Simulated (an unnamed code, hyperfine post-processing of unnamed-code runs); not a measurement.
# Reading the 7Li spectrum of LiFeSiO4

Calculated values: DFT, PBEsol+U, plane-wave PAW, default files (PAW set soft_2), collinear spin, scalar-relativistic (unnamed code), contact and point-dipole shifts scaled to 320 K with Θ = 0 K (a pure Curie law); spin-only moments, above the ordering temperature.

```cif
data_structure
_symmetry_space_group_name_H-M 'P 1'
_symmetry_Int_Tables_number 1
_cell_length_a 9.0790
_cell_length_b 4.5395
_cell_length_c 5.3659
_cell_angle_alpha 115.024
_cell_angle_beta 115.024
_cell_angle_gamma 90.000
_cell_volume 177.22
loop_
_atom_site_label
_atom_site_type_symbol
_atom_site_fract_x
_atom_site_fract_y
_atom_site_fract_z
_atom_site_occupancy
Fe1 Fe 0.00000 0.00000 0.00000 1
Fe2 Fe 0.50000 0.00000 0.00000 1
Si3 Si 0.12500 0.75000 0.50000 1
Si4 Si 0.62500 0.75000 0.50000 1
O5 O 0.05856 0.67795 0.71531 1
O6 O 0.55856 0.67795 0.71531 1
O7 O 0.48132 0.88287 0.28469 1
O8 O 0.98132 0.88287 0.28469 1
O9 O 0.29909 0.03736 0.71531 1
O10 O 0.79909 0.03736 0.71531 1
O11 O 0.16102 0.40182 0.28469 1
O12 O 0.66102 0.40182 0.28469 1
Li13 Li 0.37500 0.25000 0.50000 1
Li14 Li 0.87500 0.25000 0.50000 1
```

7Li MAS at 7.05 T (116.7 MHz), 40 kHz, 320 K; contact and dipolar shift alone, no orbital or quadrupolar part; lines under 1.5 % of the strongest are left out. NMR lines, with heights relative to the strongest:

```csv
position (ppm),intensity
-745.9,1.9
-403.1,15
-60.2,98
282.7,100
625.5,38
968.4,33
1311.2,6.9
1654.1,1.7
```

**Question.** Which lines are isotropic ones rather than spinning sidebands, and which Li atoms give them?

Sidebands are spaced by 343 ppm (the spinning rate over the resonance of 116.7 MHz). An isotropic line need not be the tallest: it is the area-weighted centre of its own family of sidebands, and the one that stays put when the rate is changed. Isotropic shifts: 283 ppm for atom 13 and the 1 atom equivalent to it (4 Fe through links of 104° (4)), reduced anisotropy 944 ppm.

Run time: 56 s on 4 threads of Arm Neoverse V2, shared host (unnamed code, SCF and fields at the nuclei, PBEsol+U, spin-polarised, LiFeSiO4, 14 atoms, k-mesh 3×6×6, cutoff 420 eV).

[Logs are printed without paths, hosts, clocks, repeated set-up lines and the standing remarks that a program may print on its own settings, such as how far it seeks lower states.]

[Hosts, paths, dates, database ids (printed as entryN), source tags and the programs' standing remarks are cut or masked in the printed files.]
